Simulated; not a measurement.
**P (layers cut from the bulk crystal): band gap by G0W0 on PBE**

Aim: the quasiparticle gap of P (layers cut from the bulk crystal), starting from PBE.

Main program and level: unnamed code; PBE, then G0W0 on it, plane waves, PAW.

## (1) Starting point

The cell holds 4 atoms: 4 P. Cell: a = 4.440 Å, b = 3.297 Å, c = 27.400 Å, α = 90.0°, β = 90.0°, γ = 90.0°. It derives from P. Vacuum lies along c.

The structure was relaxed with PBE-D3(BJ). The runs that relaxed it are not among those shown. The default PAW set here is soft_1. Its files were made with PBE. The Coulomb interaction is cut off across the vacuum.

## (2) The PBE band structure

Levels along a band path, at the cheap level, show where the edges lie and whether the meshes to come will hold them.

This step: DFT, PBE, plane waves, PAW.

input.yaml

```yaml
crystal:
  lattice:
    - [4.4396593299, 0.0, 0.0]
    - [0.0, 3.2973472277, 0.0]
    - [0.0, 0.0, 27.4]
  atoms:
    - { symbol: P, position: [0.4175149717, 0.3983795, 0.4612761587] }
    - { symbol: P, position: [0.0824850283, 0.8983795, 0.4612761587] }
    - { symbol: P, position: [0.9175149717, 0.8983795, 0.5387238413] }
    - { symbol: P, position: [0.5824850283, 0.3983795, 0.5387238413] }
  periodic: [true, true, false]
kpoints:
  mp_grid: { grid: [4, 6, 1] }
  band_path:
    path: [[0, 0, 0], [0.5, 0, 0], [0.5, 0.5, 0], [0, 0.5, 0], [0, 0, 0]]
    npoints: 10
hamiltonian:
  xc: pbe
  pseudopotentials: { kind: paw, paw: { folder: "./paw" } }
scf:
  occupations: { method: fermi_dirac, width: 0.02 }
  n_extra_bands: 5
output:
  eigenvalues: true
  write_density: true
  write_potential: true
  elf: true
  volumetric_format: npy
```

Command:

```sh
$ dft run input.yaml --threads 3 --pin off --max-ram 92160MiB --backend cuda --events-out ev --progress --plain --runs-dir out --devices 1 --max-vram 13GiB
```

Numbers of over 12 decimals in the logs are rounded to 6 here.

Output:

```text
scf.n_extra_bands = 5 over 10 filled bands (N_el = 20.0): the run solves 15 bands
GPUs: using 1 of 1 available (devices: 1).
Engine: dft, x86_64-unknown-linux-gnu
Pseudopotentials: kind: paw
Pseudopotential: P, paw, valence charge 5, recommended cutoff 420 eV (normal), <dir>
Functional definition: PBE
  parameter kappa = 0.804
  parameter beta = 0.066725
  exchange = pbe_x(kappa = kappa, mu = beta*pi^2/3)
  correlation = pbe_c(beta = beta)
device memory: the entry about to start is reckoned to put 1.7 GiB on a device that reports 69.2 GiB free (of which the cap on the GPU budget leaves the run 13.0 GiB)
GPU FFT provider: cuFFT
GPU libraries: cuBLAS 13.8.2, cuFFT 12.4.0, cuSOLVER 12.3.4
Crystal: 4 atoms, lattice volume = 401.111 Å³
Basis set: ecut = 420 eV, 7891 PW (Γ)
Bands: 15, of which v1, the nominal top of the filled ones, is band 10 counted from 1 (9 counted from 0)
Symmetry: 8 space group operations
Space group: Pmna (ITA 53), of the structure as read, at distance tolerance 7.4e-5 Å
k-points: 12 of 24
Non-local potential: P, projectors of the file, l = 0: 2, l = 1: 2, l = 2: 1
PAW form: soft (Blöchl's): semilocal exchange-correlation on the pseudo side does not see the compensation charge
PAW one-centre angular grid: P, 110 points (default); XC on 64 Gauss nodes
Initial density: superposition of atomic densities (neutral atoms: chi_scale 0, normalization atom)
Initial wavefunctions: pseudopotential atomic-orbital guess
GPU buffer pool allocated for 138240 grid points (all kernels)
GPU transforms: local potential and band sums: pruned to the plane-wave sphere, on 30×24×192
Functional: x = pbe(κ = 0.804, μ = 0.219515), c = pbe(β = 0.066725)
SCF iter   1: F=—  HF=-3022.824752 eV  |F-HF|=—  |Δ(HF+E_count)|=         —  Δρ=1.74e-2  dr2=9.01e-1  ethr=3.10e-3  ⟨swp⟩=17.3  Hψ=2394  notcnv=0
preconditioner: auto → Resta (q_TF=auto, 1.655 Å⁻¹)  ε∞=1.8  [insulator: Δε(μ)=0.891 eV  Ē_g=9.322 eV  σ=0.020 eV  W_gap=1.00  n_scr=28 (ndim 8)  ℏωp=8.3 eV  f_vac=0.742  D(μ)=0.00/eV (n_scr^D=0)  ε∞_Penn≈1.8  vacuum switching on, ρ_ref=6.3e-3 e/Å³]
SCF iter   2: F=—  HF=-3022.647699 eV  |F-HF|=—  |Δ(HF+E_count)|=   1.77e-1  Δρ=8.96e-3  dr2=2.27e-1  ethr=3.10e-3  ⟨swp⟩=1.4  Hψ=281  notcnv=0
SCF iter   3: F=—  HF=-3022.613390 eV  |F-HF|=—  |Δ(HF+E_count)|=   3.43e-2  Δρ=1.03e-3  dr2=5.16e-3  ethr=1.13e-3  ⟨swp⟩=3.8  Hψ=392  notcnv=0
SCF iter   4: F=—  HF=-3022.610983 eV  |F-HF|=—  |Δ(HF+E_count)|=   2.41e-3  Δρ=2.39e-4  dr2=4.39e-4  ethr=2.58e-5  ⟨swp⟩=3.5  Hψ=524  notcnv=0
SCF iter   5: F=—  HF=-3022.610946 eV  |F-HF|=—  |Δ(HF+E_count)|=   3.69e-5  Δρ=1.10e-4  dr2=7.83e-5  ethr=2.19e-6  ⟨swp⟩=3.2  Hψ=373  notcnv=0
SCF iter   6: F=—  HF=-3022.610911 eV  |F-HF|=—  |Δ(HF+E_count)|=   3.54e-5  Δρ=1.31e-5  dr2=7.88e-7  ethr=3.91e-7  ⟨swp⟩=3.0  Hψ=372  notcnv=0
SCF iter   7: F=—  HF=-3022.610911 eV  |F-HF|=—  |Δ(HF+E_count)|=   7.28e-7  Δρ=4.23e-6  dr2=1.39e-7  ethr=5.00e-10  ⟨swp⟩=9.1  Hψ=998  notcnv=0
SCF iter   8: F=-3022.610911 eV  HF=-3022.610911 eV  |F-HF|=8.04e-10  |Δ(HF+E_count)|=   3.18e-8  Δρ=4.18e-7  dr2=1.32e-9  ethr=5.00e-10  ⟨swp⟩=2.6  Hψ=379  notcnv=0
SCF 1 converged in 8 iterations: F = -3022.610911 eV  dr2 = 1.32e-9
  greatest PAW one-centre occupation: 0.807 electrons in one spin orbital (limit 2), on the P atom at site 3 (counted from 0), in its partial waves of l = 0
device memory: the entry about to start is reckoned to put 3.0 GiB on a device that reports 71.4 GiB free (of which the cap on the GPU budget leaves the run 13.0 GiB)
NSCF: frozen V_eff on 41 k-points, pencils in batches of 32, up to order 68
WARN: The output density's exchange-correlation potential varies sharply where the density is thin. Do not read a vacuum level from v_tot or v_xc, or from such a field of the output density. On a cell that repeats whose density bears no net charge and no dipole along the vacuum's axis use v_es (v_loc + v_h of the components); under efield.dipole_correction with no amplitude use v_es + v_field, which holds any externa [...]
SCF converged after 8 iterations
Free energy (F): -3022.610911 eV
Harris-Foulkes:  -3022.610911 eV  (|F-HF|=8.04e-10)
Internal energy: -3022.610911 eV  (E = F + TS)
E sigma→0 (E₀):  -3022.610911 eV
Fermi energy:    -4.542415 eV
--- Per-component energies (eV) ---
  E_band       = -222.417608
  E_kinetic    = 273.411202
  E_local      = -13751.125206  (includes V_loc(G=0)·N_el)
  E_nonlocal   = 130.265406
  E_hartree    = 6699.045587
  E_xc         = -290.313580
  E_vxc        = -242.281048  (∫ρ·V_xc dr)
  E_paw        = -2232.620133  (= ΣΔE_a)
  E_vpaw       = -30.781054  (= ΣTr[D̂ρ^β])
  E_aug_tail   = -0.000001  (compensation charges beyond the density's cutoff)
  E_ewald      = 6148.725814
  E_smearing   = -0.000000  (= −TS)
  E_closure    = -0.000000  (closes the sum)
  Σ components = -3022.610911   (vs F -3022.610911, Δ=0.00e0)
--- Band table (eV; the first three rows and the last of 12) ---
  k-point 0: bands = [... 6 lower, -8.3918, -6.7811, -6.6930, -4.9102, -4.1747, -3.3679, -2.2188, -1.4751, ... 1 higher]
  k-point 1: bands = [... 6 lower, -9.3157, -7.7687, -6.6423, -5.0576, -3.8573, -2.8787, -1.0948 (-1.0948°), -0.7389, ... 1 higher]
  k-point 2: bands = [... 6 lower, -8.5095, -7.7089, -6.7829, -5.8919, -3.9359, -3.0049, -2.7303, -2.2379, ... 1 higher]
  k-point 11: bands = [... 6 lower, -9.7725, -9.7725, -6.2127, -6.2127, -2.5119, -2.5119, -0.6695, -0.6695, ... 1 higher]
  ° read free of the cell's end (the report's vacuum.weakly_bound_levels)
```

The job ended after 18 s (1 × NVIDIA H100 80GB HBM3 (shared by 6 runs) with 3 threads of AMD EPYC 7R13 (Zen 3), shared host; peak memory 0.97 GiB; 3.6 s of CPU time).

In the SCF lines HF is the Harris–Foulkes energy and dr2 the Hartree energy of the density residual, in eV; the loop may stop once dr2 is under the threshold and the program's other checks hold. Hψ counts applications of the Hamiltonian.

This step gave:

| Property | Result |
| --- | --- |
| filled bands | 10 |
| gap | 0.7343 eV |
| valence top at | k = (0.000, 0.050, 0.000) |
| conduction bottom at | Γ |
| least direct gap | 0.7355 eV |
| cell height | 27.4 Å |
| thickness between outer atoms | 2.122 Å |
| ionisation potential (top face) | 4.909 eV |
| electron affinity (top face) | 4.175 eV |

The gap is indirect, with the least direct gap 0.001 eV higher.

Electronic bands along the path, in eV, zero at the top of the highest nominally filled band:

```
  point  band 7  band 8  band 9  band 10  band 11  band 12  band 13  band 14
      Γ   -3.48   -1.87   -1.78     0.00     0.73     1.54     2.69     3.43
halfway   -3.23   -1.98   -1.46    -0.59     1.75     2.06     2.10     3.15
      X   -2.58   -2.58   -1.05    -1.05     2.07     2.07     3.46     3.46
halfway   -2.92   -2.92   -1.49    -1.49     2.85     2.85     3.63     3.63
      S   -4.86   -4.86   -1.30    -1.30     2.40     2.40     4.24     4.24
halfway   -3.79   -3.79   -1.42    -1.42     1.77     1.77     3.05     3.05
      Y   -2.74   -2.74   -2.03    -2.03     1.28     1.28     1.94     1.94
halfway   -4.05   -2.97   -1.69    -0.47     1.24     1.44     3.25     3.60
      Γ   -3.48   -1.87   -1.78     0.00     0.73     1.54     2.69     3.43
```

ELF in the ca plane at fractional y = 0.398, with atoms of P within 0.2 Å of it. It is the smooth field of the valence electrons, not physical close to the nuclei.

Ten even steps from '0' (0.00) to '9' (0.97), each cell a mean:
```
00000000000000000000000000000121100000000000
00000000000000000000000000002444210000000000
00000000000000000000001221124565532100000000
00000000000000000000257876546522575310000000
00000000000000000013689998877400698631000000
00000000000000000025899974799623999852000000
00000000000000000014799810488878999851000000
00000000000000000002478610376679997520000000
00000000000000000000135545553235542100000000
00000000000000000000012355531000000000000000
00000000000000000000000123210000000000000000
00000000000000000000000011100000000000000000
```
Columns run along c (16.0 Å, from fractional 0.14 to 0.72 of the cell), rows up along a (4.4 Å). Atoms in or near the plane, at fractional coordinates: P at (0.46, 0.42), P at (0.54, 0.58).

Valence density in the ca plane at fractional y = 0.398, with atoms of P within 0.2 Å of it. It is the smooth field of the valence electrons, not physical close to the nuclei.

Ten even steps from '0' (0.00 e/Å³) to '9' (0.75 e/Å³), each cell a mean:
```
00000000000000000000000000001121100000000000
00000000000000000000000000011343210000000000
00000000000000000000000011113577420000000000
00000000000000000000001233335766741000000000
00000000000000000000012577668733862000000000
00000000000000000000015987999956962000000000
00000000000000000000026942898889841000000000
00000000000000000000015754774455320000000000
00000000000000000000013677742111100000000000
00000000000000000000001355421000000000000000
00000000000000000000000122210000000000000000
00000000000000000000000111100011000000000000
```
Columns run along c (16.0 Å, from fractional 0.14 to 0.72 of the cell), rows up along a (4.4 Å). Atoms in or near the plane, at fractional coordinates: P at (0.46, 0.42), P at (0.54, 0.58).

## (3) G0W0 on the 6×8×1 mesh

Now the one-shot GW correction: screening in the RPA, then the self-energy of the levels asked for.

This step: G0W0 on PBE, plane waves, PAW.

input.yaml, the sections that differ from step 2:

```yaml
kpoints:
  mp_grid: { grid: [6, 8, 1] }
scf:
  occupations: { method: fixed }
  convergence: { dr2_threshold: 1.0e-10 }
gw:
  n_empty_bands: 651
  ecut_chi: 80.0
  qp_bands: [v2, c2]
  qp_kpoints: band_edges
  screening: { model: contour_deformation }
# crystal, hamiltonian: as in step 2
# output: removed
```

Output:

```text
GPUs: using 1 of 1 available (devices: 1).
[...]
GPU FFT provider: cuFFT
GPU libraries: cuBLAS 13.8.2, cuFFT 12.4.0, cuSOLVER 12.3.4
Crystal: 4 atoms, lattice volume = 401.111 Å³
Basis set: ecut = 420 eV, 7891 PW (Γ)
Bands: 14, of which v1, the nominal top of the filled ones, is band 10 counted from 1 (9 counted from 0)
[... 1 set-up line as in the run before ...]
[...]
k-points: 20 of 48
[...]
GPU buffer pool allocated for 138240 grid points (all kernels)
[...]
SCF iter   1: F=—  HF=-3022.838823 eV  |F-HF|=—  |Δ(HF+E_count)|=         —  Δρ=1.74e-2  dr2=8.94e-1  ethr=3.10e-3  ⟨swp⟩=8.0  Hψ=2243  notcnv=0  defer=39
[...]
SCF iter  10: F=-3022.627271 eV  HF=-3022.627271 eV  |F-HF|=1.46e-11  |Δ(HF+E_count)|=   2.10e-9  Δρ=6.90e-8  dr2=2.74e-11  ethr=1.00e-12  ⟨swp⟩=12.3  Hψ=2489  notcnv=0
SCF 1 converged in 10 iterations: F = -3022.627271 eV  dr2 = 2.74e-11
[...]
NSCF: frozen V_eff on 20 k-points, pencils in batches of 32, up to order 56
the band table was solved once the SCF had ended and its energy, with any forces and stress, was formed, with the checks that follow a solve (2822 applications of the Hamiltonian). They found nothing against the state; the energy, forces and stress were not computed again (output.eigenvalues in the input reference)
[...]
NSCF: frozen V_eff on 20 k-points
G₀W₀ screening: q 1/20
[... further progress lines ...]
SCF converged after 10 iterations
Free energy (F): -3022.627271 eV
[...]
Internal energy: -3022.627271 eV  (E = F + TS)
E sigma→0 (E₀):  -3022.627271 eV
Fermi energy:    -4.918342 eV
[...]
--- Band table (eV; the first three rows and the last of 20) ---
  k-point 0: bands = [... 6 lower, -8.3992, -6.7885, -6.7002, -4.9183, -4.1810, -3.3742, -2.2249, -1.4836]
  k-point 1: bands = [... 6 lower, -9.2616, -7.5164, -6.7006, -4.9760, -4.0018, -2.4106, -1.9644, -1.0122]
  k-point 2: bands = [... 6 lower, -8.9711, -7.8881, -6.6103, -5.3910, -3.6760, -3.4785, -1.6637, -1.3132]
  k-point 19: bands = [... 6 lower, -9.7804, -9.7804, -6.2207, -6.2207, -2.5186, -2.5186, -0.6775, -0.6775]
--- G₀W₀: contour deformation, 7 samples at zero and on the imaginary axis and 1 off it, 48 q-points, 651 empty bands' worth ---
  eigenvalues of the whole cell's RPA ε∞ on this k-mesh (on a slab, of 1 + 4πα/V) = 1.1592, 3.1941, 6.1142; static W/v taken at q = 0 is 0.448665
  bands read: the sum over 661 bands ends inside a degenerate multiplet in 8 slots, whose members it reads at an even weight; the widest, k=4: bands 661 to 662 (counted from 1) at 1/2 each
  gw.qp_kpoints: band_edges: 10 of 20 stored k-points solved, in 1 pass; an edge of the gap read off the rows below is read off those points alone
    valence top: of the k-points left out ik 11 came nearest to being solved in a further pass, in band 10 (counted from 1, as in the quasiparticle table): it holds the edge there only if its correction is more favourable than any solved in that band by at least 0.653 eV; those differ by 0.084 eV
    conduction bottom: of the k-points left out ik 4 came nearest to being solved in a further pass, in band 11 (counted from 1, as in the quasiparticle table): it holds the edge there only if its correction is more favourable than any solved in that band by at least 0.514 eV; those differ by 0.199 eV
    ik  band        ε_KS         Σx   Σc(E_QP)       V_xc       Z   E_QP_lin       E_QP  E_QP is
     0     9     -6.7002   -16.9133     1.5187   -15.0172  0.6868    -7.0953    -7.0775  root
     0    10     -4.9183   -15.1075     0.9477   -13.7547  0.6872    -5.3447    -5.3234  root
     0    11     -4.1810    -7.7238    -3.1938   -11.2879  0.7017    -3.7940    -3.8108  root
     0    12     -3.3742    -7.9056    -3.9947   -12.3603  0.7004    -2.8836    -2.9142  root
     1     9     -6.7006   -14.8485     1.9065   -12.4396  0.6611    -7.2475    -7.2031  root
     1    10     -4.9760   -15.4868     1.0492   -14.0320  0.6852    -5.4030    -5.3816  root
     1    11     -4.0018    -7.6782    -3.2901   -11.3497  0.7007    -3.6028    -3.6204  root
     1    12     -2.4106    -8.6782    -4.2616   -13.4397  0.6772    -1.8696    -1.9106  root
     2     9     -6.6103   -15.2853     1.8646   -12.9266  0.6662    -7.1444    -7.1045  root
     2    10     -5.3910   -15.6273     1.2323   -13.9792  0.6807    -5.8294    -5.8068  root
     2    11     -3.6760    -8.1720    -3.6956   -12.2966  0.6990    -3.2220    -3.2470  root
     2    12     -3.4785    -7.6075    -3.5650   -11.5827  0.6961    -3.0463    -3.0683  root
     3     9     -6.9351   -15.3692     1.8383   -13.0681  0.6585    -7.4309    -7.3979  root
     3    10     -6.1935   -15.4650     1.5363   -13.4933  0.6691    -6.6558    -6.6289  root
     3    11     -3.8493    -7.9142    -3.4171   -11.6972  0.7028    -3.4673    -3.4834  root
     3    12     -3.1606    -7.2430    -3.9325   -11.5927  0.6992    -2.7192    -2.7434  root
     5     9     -6.0636   -15.3119     1.5432   -13.3068  0.6726    -6.5584    -6.5255  root
     5    10     -5.7929   -14.7326     1.1610   -13.1734  0.6731    -6.2124    -6.1911  root
     5    11     -3.4349    -7.8420    -3.2377   -11.4191  0.6944    -3.0815    -3.0956  root
     5    12     -3.2421    -7.7021    -4.0726   -12.2407  0.7004    -2.7442    -2.7761  root
     9     9     -6.4739   -15.5550     1.7689   -13.3152  0.6661    -6.9784    -6.9449  root
     9    10     -6.4739   -15.5550     1.7689   -13.3152  0.6661    -6.9784    -6.9449  root
     9    11     -3.6522    -7.6323    -3.7242   -11.7663  0.7017    -3.2203    -3.2424  root
     9    12     -3.6522    -7.6323    -3.7242   -11.7663  0.7017    -3.2203    -3.2424  root
    10     9     -6.9316   -15.3322     1.9747   -12.9340  0.6390    -7.3866    -7.3551  root
    10    10     -5.1941   -15.8167     1.1672   -14.2328  0.6882    -5.6332    -5.6107  root
    10    11     -3.0225    -9.3732    -4.0878   -13.9995  0.6963    -2.4340    -2.4839  root
    10    12     -3.0022    -7.9860    -3.9508   -12.3955  0.6949    -2.5122    -2.5435  root
    13     9     -6.8308   -15.1437     1.9617   -12.6980  0.6566    -7.3542    -7.3148  root
    13    10     -6.0304   -15.5399     1.6309   -13.4418  0.6724    -6.5298    -6.4977  root
    13    11     -3.0668    -7.9318    -3.8485   -12.2104  0.6944    -2.6101    -2.6367  root
    13    12     -2.2938    -7.4079    -4.0918   -11.9411  0.6842    -1.8226    -1.8525  root
    16     9     -5.8259   -15.9415     1.4019   -14.1189  0.6817    -6.2707    -6.2464  root
    16    10     -5.8259   -15.9415     1.4019   -14.1189  0.6817    -6.2707    -6.2464  root
    16    11     -2.2043    -8.7565    -4.3336   -13.6152  0.6794    -1.6328    -1.6791  root
    16    12     -2.2043    -8.7565    -4.3336   -13.6152  0.6794    -1.6328    -1.6791  root
    19     9     -6.2207   -15.4932     1.7666   -13.2443  0.6682    -6.7388    -6.7030  root
    19    10     -6.2207   -15.4932     1.7666   -13.2443  0.6682    -6.7388    -6.7030  root
    19    11     -2.5186    -7.4329    -3.9814   -11.8556  0.6893    -2.0491    -2.0773  root
    19    12     -2.5186    -7.4329    -3.9814   -11.8556  0.6893    -2.0491    -2.0773  root
```

The job ended after 83 s (1 × NVIDIA H100 80GB HBM3 (shared by 6 runs) with 3 threads; peak memory 4.1 GiB; 1.9 min of CPU time).

This step gave:

```
bands summed                                 : 661
plane waves in the screening matrix          : 653
q-points in the mesh                         : 48
G0W0 gap on the mesh                         : 1.513 eV
k of the valence top                         : 0, 0, 0
k of the conduction bottom                   : 0, 0, 0
starting gap on the mesh                     : 0.7373 eV
Z at the valence top                         : 0.6872
Z at the conduction bottom                   : 0.7017
least direct G0W0 gap on the computed points : 1.513 eV
```

The gap on the mesh goes from 0.74 eV to 1.51 eV, a correction of +0.78 eV. Between the two edge states, bare exchange in place of the xc potential would open the gap by 4.92 eV, and correlation takes back 4.14 eV.

Limits: finite bands, cutoff and mesh; coarse mesh for a sheet. v1 is the top filled band, c1 the lowest empty one. Levels before and after the correction, in eV, zero at the valence-band top of each column:

```
           conduction bottom  valence top
Kohn-Sham               0.74         0.00
     G0W0               1.51         0.00
```

```
           level  occupation  energy (eV)
Kohn-Sham   Γ v2           2       -1.782
Kohn-Sham   Γ v1           2        0.000
Kohn-Sham   Γ c1           0        0.737
Kohn-Sham   Γ c2           0        1.544
     G0W0   Γ v2           2       -1.754
     G0W0   Γ v1           2        0.000
     G0W0   Γ c1           0        1.513
     G0W0   Γ c2           0        2.409
```

How the two edges are built up, in eV (the quasiparticle level is the starting level plus Σx plus Σc less Vxc):

| run | edge | start | Σx | Σc | Vxc | Z | QP |
| --- | --- | --- | --- | --- | --- | --- | --- |
| G0W0 | valence top | -4.92 | -15.11 | 0.95 | -13.75 | 0.69 | -5.32 |
| G0W0 | conduction bottom | -4.18 | -7.72 | -3.19 | -11.29 | 0.70 | -3.81 |

## (4) What came out

| Item | Value |
| --- | --- |
| PBE gap | 0.73 eV, indirect (only 1 meV under the direct gap) |
| G0W0 gap on the mesh | 1.51 eV, from k = Γ to k = Γ |
| GW settings | 6×8×1 mesh, 651 empty bands, screening to 80 eV |
| known limits | not at the basis limit; coarse mesh for a sheet |

What this shows: G0W0 changes the gap by +0.78 eV, from 0.74 eV to 1.51 eV on the mesh: the valence edge shifts by −0.41 eV and the conduction edge by +0.37 eV on the run's own scale; in a sheet such absolute shifts are far from their band limit. Z is 0.69 and 0.70 at the edges. The GW step took 83 s, about 4.7 times the 18 s of the PBE step. Bands and cutoff are finite, so the gap is not at the basis limit. The miss can reach some tenths of an eV and take either sign; the mesh is an error of its own. The mesh in the plane is coarse for a sheet; gap and any exciton binding can still move on denser ones.

[Paths, hosts, dates, memory and timing lines, banners, echoed tables and standing remarks are left out of the program output.]

[Logs are printed without paths, hosts, clocks, repeated set-up lines and the standing remarks that a program may print on its own settings, such as how far it seeks lower states.]

[Runs of the session that timed out or met a known fault of the program may be left out.]

[Cells called generated may have been cut or substituted from an entry of the Crystallography Open Database or the Materials Project.]

[Hosts, paths, dates, database ids (printed as entryN), source tags and the programs' standing remarks are cut or masked in the printed files.]
